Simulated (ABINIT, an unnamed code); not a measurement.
# AgBr (F-43m): Bethe-Salpeter spectra with ABINIT, part 3 of 3

Aim: the absorption spectrum of AgBr (F-43m) with electron-hole interaction, and what each part of the kernel does.

ABINIT 10.8.3 and the unnamed code; LDA and many-body steps on it, plane waves. Known limits of the many-body steps: not at the basis limit; d shell near the gap, gap tends to lie low; no spin-orbit coupling; coarse k mesh; bindings not settled in the k mesh.

So far. Step 12 (Empty states on the mesh, 6×6×6 mesh, 27 bands): On this mesh the gap is 0.921 eV.

**13. Denser, shifted k mesh (6×6×6)**

This step: Bethe-Salpeter equation on LDA with a scissors shift, plane waves, norm-conserving pseudopotentials.

Contents of run.abi:

```
acell 3*1.0 Angstrom
rprim 
  -0.000000000000 3.119896340000 3.119896340000
  3.119896340000 -0.000000000000 3.119896340000
  3.119896340000 3.119896340000 -0.000000000000
ntypat 2
znucl 47 35
natom 2
typat 1 2
xred 
  0.000000000000 0.000000000000 0.000000000000
  0.750000000000 0.750000000000 0.750000000000
pp_dirpath "pseudos"
pseudos "Ag.upf, Br.upf"
ecut 39
ngkpt 6 6 6
nshiftk 1
shiftk 0.11 0.21 0.31
kptopt 3
chksymbreak 0
istwfk *1
occopt 1
irdwfk 1
optdriver 99
bs_calctype 1
mbpt_sciss 1.282 eV
bs_loband 6
nband 15
bs_exchange_term 1
bs_coulomb_term 21
bs_coupling 0
bs_algorithm 2
bs_freq_mesh 0 8 0.05 eV
zcut 0.15 eV
ecuteps 3
ecutwfn 19.5
inclvkb 2
mdf_epsinf 5.04
irdden 1
bs_haydock_niter 300
bs_haydock_tol -0.02 0
indata_prefix "in"
outdata_prefix "out"
tmpdata_prefix "tmp"
```

Run with:

```bash
OMP_NUM_THREADS=1 mpirun -n 4 abinit run.abi > log
```

Numbers of over 12 decimals in the logs are rounded to 6 here.

The program printed:

```text
.Version 10.8.3 of ABINIT. v10.8.2 released Aug 2026.

 Symmetries : space group F-4 3 m (#216); Bravais cF (face-center cubic)
[... echo of the input left out ...]
== DATASET  1 ==================================================================
-   mpi_nproc: 4, omp_nthreads: 1 (-1 if OMP is not activated)

--- !DatasetInfo
iteration_state: {dtset: 1, }
dimensions: {natom: 2, nkpt: 216, mband: 15, nsppol: 1, nspinor: 1, nspden: 1, mpw: 1708, }
cutoff_energies: {ecut:  19.5, pawecutdg:  -1.0, }
[...]
0.0500   4.4393   0.0148   3.4021   0.0020   3.8746   0.0039
   0.1000   4.4462   0.0300   3.4031   0.0040   3.8765   0.0078
[...]
0.4000   4.5995   0.1587   3.4234   0.0167   3.9161   0.0332
   0.4500   4.6494   0.1953   3.4293   0.0190   3.9277   0.0380

== END DATASET(S) ==============================================================
================================================================================

 -outvars: echo values of variables after computation  --------
           etotal      0.0000000000E+00
            nband          15
             nkpt         216
          spgroup         216
 [... the other variables as echoed above ...]

 Calculation completed.
```

This step gave:

| Item | Value |
| --- | --- |
| direct gap of the transition levels | 2.204 eV |
| transitions in the window | 3456 |
| Coulomb term of one mesh cell | 0.3439 eV |

The ε₂ has structure finer than the step of the table below, so its rows give means over 0.25 eV, whole bins alone (the curve runs from 0 to 7.95 eV). Peaks (eV: height): BSE 1.850: 2.82, 2.550: 2.46, 4.050: 2.71, 6.400: 4.81, 7.200: 6.25; no electron-hole interaction 2.200: 2.02; Kohn-Sham, no shift 0.950: 2.02, 6.800: 5.93.

Mean over the three Cartesian directions of q; broadening 0.15 eV; transition window only. Limits: finite bands, cutoff and mesh; d shell near the gap, gap tends to lie low; no spin-orbit coupling; exciton not shown settled in the k mesh. Table of ε₂ by photon energy; means over each step:

| photon energy (eV) | BSE | no electron-hole interaction | Kohn-Sham, no shift |
| --- | --- | --- | --- |
| 0.25 | 0.0197 | 0.0101 | 0.0823 |
| 0.50 | 0.0426 | 0.0211 | 0.249 |
| 0.75 | 0.0733 | 0.0344 | 0.941 |
| 1.00 | 0.123 | 0.0523 | 1.64 |
| 1.25 | 0.224 | 0.0799 | 0.738 |
| 1.50 | 0.535 | 0.131 | 1.07 |
| 1.75 | 1.89 | 0.262 | 1.53 |
| 2.00 | 1.96 | 0.820 | 1.71 |
| 2.25 | 1.11 | 1.73 | 1.50 |
| 2.50 | 2.12 | 0.819 | 1.16 |
| 2.75 | 2.30 | 0.987 | 1.25 |
| 3.00 | 2.02 | 1.52 | 1.62 |
| 3.25 | 1.46 | 1.71 | 2.10 |
| 3.50 | 1.50 | 1.57 | 2.00 |
| 3.75 | 2.03 | 1.19 | 2.09 |
| 4.00 | 2.62 | 1.23 | 2.00 |
| 4.25 | 2.35 | 1.56 | 2.30 |
| 4.50 | 1.97 | 2.06 | 2.23 |
| 4.75 | 1.84 | 2.03 | 1.97 |
| 5.00 | 1.84 | 2.10 | 1.76 |
| 5.25 | 1.97 | 2.00 | 2.15 |
| 5.50 | 1.91 | 2.28 | 3.17 |
| 5.75 | 2.13 | 2.26 | 3.23 |
| 6.00 | 2.37 | 2.00 | 3.33 |
| 6.25 | 3.96 | 1.78 | 4.88 |
| 6.50 | 4.53 | 2.04 | 5.85 |
| 6.75 | 4.13 | 3.06 | 5.89 |
| 7.00 | 5.63 | 3.29 | 5.14 |
| 7.25 | 6.01 | 3.22 | 4.33 |
| 7.50 | 4.86 | 4.66 | 3.58 |
| 7.75 | 3.74 | 5.81 | 2.79 |

**14. Negative scissors**

run.abi: that of step 13 with these lines changed.

```diff
@@ -15,6 +15,6 @@
 ecut 39
-ngkpt 6 6 6
+ngkpt 4 4 4
 nshiftk 1
-shiftk 0.11 0.21 0.31
-kptopt 3
+shiftk 0 0 0
+kptopt 1
 chksymbreak 0
@@ -25,18 +25,15 @@
 bs_calctype 1
-mbpt_sciss 1.282 eV
-bs_loband 6
+mbpt_sciss -3.0 eV
+bs_loband 11
 nband 15
 bs_exchange_term 1
-bs_coulomb_term 21
+bs_coulomb_term 11
 bs_coupling 0
-bs_algorithm 2
-bs_freq_mesh 0 8 0.05 eV
+bs_algorithm 1
+bs_freq_mesh 0 1 0.05 eV
 zcut 0.15 eV
-ecuteps 3
+ecuteps 3.6
 ecutwfn 19.5
 inclvkb 2
-mdf_epsinf 5.04
-irdden 1
-bs_haydock_niter 300
-bs_haydock_tol -0.02 0
+irdscr 1
 indata_prefix "in"
```

The program printed:

```text
.Version 10.8.3 of ABINIT. v10.8.2 released Aug 2026.

 Symmetries : space group F-4 3 m (#216); Bravais cF (face-center cubic)
================================================================================
 Values of the parameters that define the memory need of the present run
     intxc =       0    ionmov =       0      iscf =       7    lmnmax =       6
     lnmax =       6     mgfft =      36  mpssoang =       3    mqgrid =    3001
     natom =       2  nloc_mem =       1    nspden =       1   nspinor =       1
    nsppol =       1      nsym =      24    n1xccc =    2501    ntypat =       2
    occopt =       1   xclevel =       1
-    mband =          15        mffmem =           1         mkmem =           2
       mpw =        1708          nfft =       46656          nkpt =           8
================================================================================
  Rough estimation (10% accuracy) of disk space for files :
================================================================================

--------------------------------------------------------------------------------
------------- Echo of variables that govern the present computation ------------
--------------------------------------------------------------------------------
 -outvars: echo values of preprocessed input variables --------
            acell      1.8897261259E+00  1.8897261259E+00  1.8897261259E+00 Bohr

     bs_algorithm           1
     bs_freq_mesh      0.00000000E+00  3.67493222E-02  1.83746611E-03 Hartree
        bs_loband          11
      chksymbreak           0
             ecut      1.95000000E+01 Hartree
          ecuteps      3.60000000E+00 Hartree
          ecutwfn      1.95000000E+01 Hartree
-          fftalg         312
           irdscr           1
[...]
q = (  0.000000  1.083499  0.000000) [r.l.u.]
 q = (  0.000000  0.000000  1.083499) [r.l.u.]
 q = (  0.000000  0.938338  0.938338) [r.l.u.]
 q = (  0.938338  0.000000  0.938338) [r.l.u.]
 q = (  0.938338  0.938338  0.000000) [r.l.u.]
 Number of electrons calculated from density =   25.9780; Expected =   26.0000
 average of density, n =  0.063381
 r_s =    1.5559
 omega_plasma =   24.2848 [eV]

. Writing resonant excitonic Hamiltonian on file out_BSR; file size=   0.00 [Gb].
 Direct diagonalization of the resonant excitonic Hamiltonian, Matrix size= 384
. Using LAPACK sequential version.
 Excitonic eigenvalues in eV up to n=   32
**********-850.60282-739.21878-596.21811-526.24162-428.63155-405.44731-359.40461
-324.77527-294.96922-278.52756-249.18178-214.15165-202.01290-188.69830-168.04488
 -70.64003 -62.19274 -52.62049 -48.98171 -45.86873 -45.15900 -44.33667 -34.55893
 -27.31784 -22.40411   0.03313   0.09119   0.16029   0.18323   0.21527   0.25156

 First excitonic eigenvalue= ******* [eV]
 Last  excitonic eigenvalue= 1240.71 [eV]

 GW  direct gap       0.00  0.00 [eV]
 EXC direct gap       0.03  0.00 [eV]
 EXC binding energy  -0.03  0.00 [eV]

 Excitonic eigenvalues up to the GW energy gap [eV]

 Macroscopic dielectric function:
 omega [eV] <KS_RPA_nlf>  <GW_RPA_nlf>  <BSE>
   0.0000   9.2816   0.0000  -1.3176   0.0000   9.0445   0.0000
   0.0500   9.3024   0.1453  -1.3395  -0.3258   8.9102   0.8723
   0.1000   9.3654   0.2970  -1.4012  -0.6994   8.5925   1.6096
[...]
0.4000  10.8507   1.9190   2.9891  -5.2890   5.5197   4.2778
   0.4500  11.3467   2.5174   5.0240  -4.0027   4.6729   4.1514

 Writing KS-RPA macroscopic dielectric function without local fields to file: out_RPA_NLF_MDF
 Writing GW-RPA macroscopic dielectric function without local fields to file: out_GW_NLF_MDF
 Writing EXC Macroscopic dielectric function to file: out_EXC_MDF

--- !ERROR
message: |
    The integral of the imaginary of dielectric function is negative !!!

--- !ERROR
message: |
    The integral of the imaginary of dielectric function is negative !!!

--- from the log ---
The integral of the imaginary of dielectric function is negative !!!
```

The run stopped with an error.

The program's words: The integral of the imaginary of dielectric function is negative !!!

The fault put into this input: negative scissors.

**15. The runs together**

| run | mesh | transitions | broadening (eV) | direct gap (eV) | lowest state (eV) | binding (eV) | mesh cell's term (eV) | tallest peak (eV) | height |
| --- | --- | --- | --- | --- | --- | --- | --- | --- | --- |
| excitons | 4×4×4 | 1024 | 0.15 | 2.068 | 1.815 | 0.253 | 0.241 | 1.80 | 18.7 |
| triplet (no exchange term) | 4×4×4 | 640 | 0.15 | 2.068 | 1.802 | 0.266 | 0.241 | - | - |
| beyond Tamm-Dancoff | 4×4×4 | 640 | 0.15 | 2.068 | 1.810 | 0.258 | 0.241 | 1.80 | 18.7 |
| model screening | 4×4×4 | 1024 | 0.15 | 2.068 | - | - | 0.516 | 1.55 | 18.2 |
| denser, shifted k mesh (6×6×6) | 6×6×6 | 3456 | 0.15 | 2.204 | - | - | 0.344 | 7.20 | 6.25 |
| denser, shifted k mesh (6×6×6) | 6×6×6 | 3456 | 0.15 | 2.204 | - | - | 0.344 | 7.20 | 6.25 |

**16. Results**

| Item | Value |
| --- | --- |
| excitons | lowest state 1.815 eV (not settled in the k mesh) |
| triplet (no exchange term) | lowest state 1.802 eV (not settled in the k mesh) |
| beyond Tamm-Dancoff | lowest state 1.810 eV (not settled in the k mesh) |
| model screening | tallest peak 1.6 eV |
| denser, shifted k mesh (6×6×6) | tallest peak 7.2 eV |
| denser, shifted k mesh (6×6×6) | tallest peak 7.2 eV |

On the 4×4×4 mesh the lowest exciton lies at 1.815 eV, 0.253 eV below the direct gap; one cell of the mesh carries a screened Coulomb term of 0.24 eV, so this binding is not shown settled. Triplet (no exchange term), against «excitons (4×4×4)»: the lowest state moves by −0.013 eV (keys changed: bs_loband, bs_exchange_term and bs_freq_mesh). Triplets are dark. Beyond Tamm-Dancoff, against «excitons (4×4×4)»: the lowest state stays within 0.01 eV (keys changed: bs_loband, bs_coupling and bs_freq_mesh). Model screening, against «excitons (4×4×4)»: the tallest peak goes from 1.80 eV to 1.55 eV (keys changed: bs_coulomb_term, bs_algorithm, irdscr, mdf_epsinf, irdden, bs_haydock_niter and bs_haydock_tol). Denser, shifted k mesh (6×6×6), against «model screening (4×4×4)»: the tallest peak goes from 1.55 eV to 7.20 eV (keys changed: ngkpt, shiftk, kptopt and ecuteps). Denser, shifted k mesh (6×6×6), against «denser, shifted k mesh (6×6×6)»: the tallest peak stays. For «beyond Tamm-Dancoff» the program prints the energy to 0.01 eV alone, so further digits and smaller shifts mean nothing. A rigid shift treats all transitions alike. In the G0W0 table the openings from the upper filled bands to the empty bands at the same k run from +1.28 to +1.48 eV (median +1.48), where the shift is +1.28 eV, so peaks stand off by such differences. Lines within a few meV of each other can be one level split by numerical noise, or distinct levels. Screening is static and electronic alone, and only transitions inside the band window count. A d shell, filled or nearly so, lies near the gap. One-shot GW converges very slowly in bands there, not always from below, and on a semilocal start the gap tends to come out low; starts rich in exact exchange can overshoot instead. The many-body steps are scalar-relativistic: spin-orbit coupling is not in them.

[Paths, hosts, dates, memory and timing lines, banners, echoed tables and standing remarks are left out of the program output.]

[Logs are printed without paths, hosts, clocks, repeated set-up lines and the standing remarks that a program may print on its own settings, such as how far it seeks lower states.]

[Runs of the session that timed out or met a known fault of the program may be left out.]

[Hosts, paths, dates, database ids (printed as entryN), source tags and the programs' standing remarks are cut or masked in the printed files.]

[G0W0 gaps are taken among the corrected bands and points alone; a level outside them can change the order at an edge.]

[Where the unnamed code stands beside ABINIT at settings called matched, ABINIT's density can come from a denser mesh and the files from another edition; pairs whose starting gaps differed by over 0.03 eV were left out, so agreement reads better than it is.]
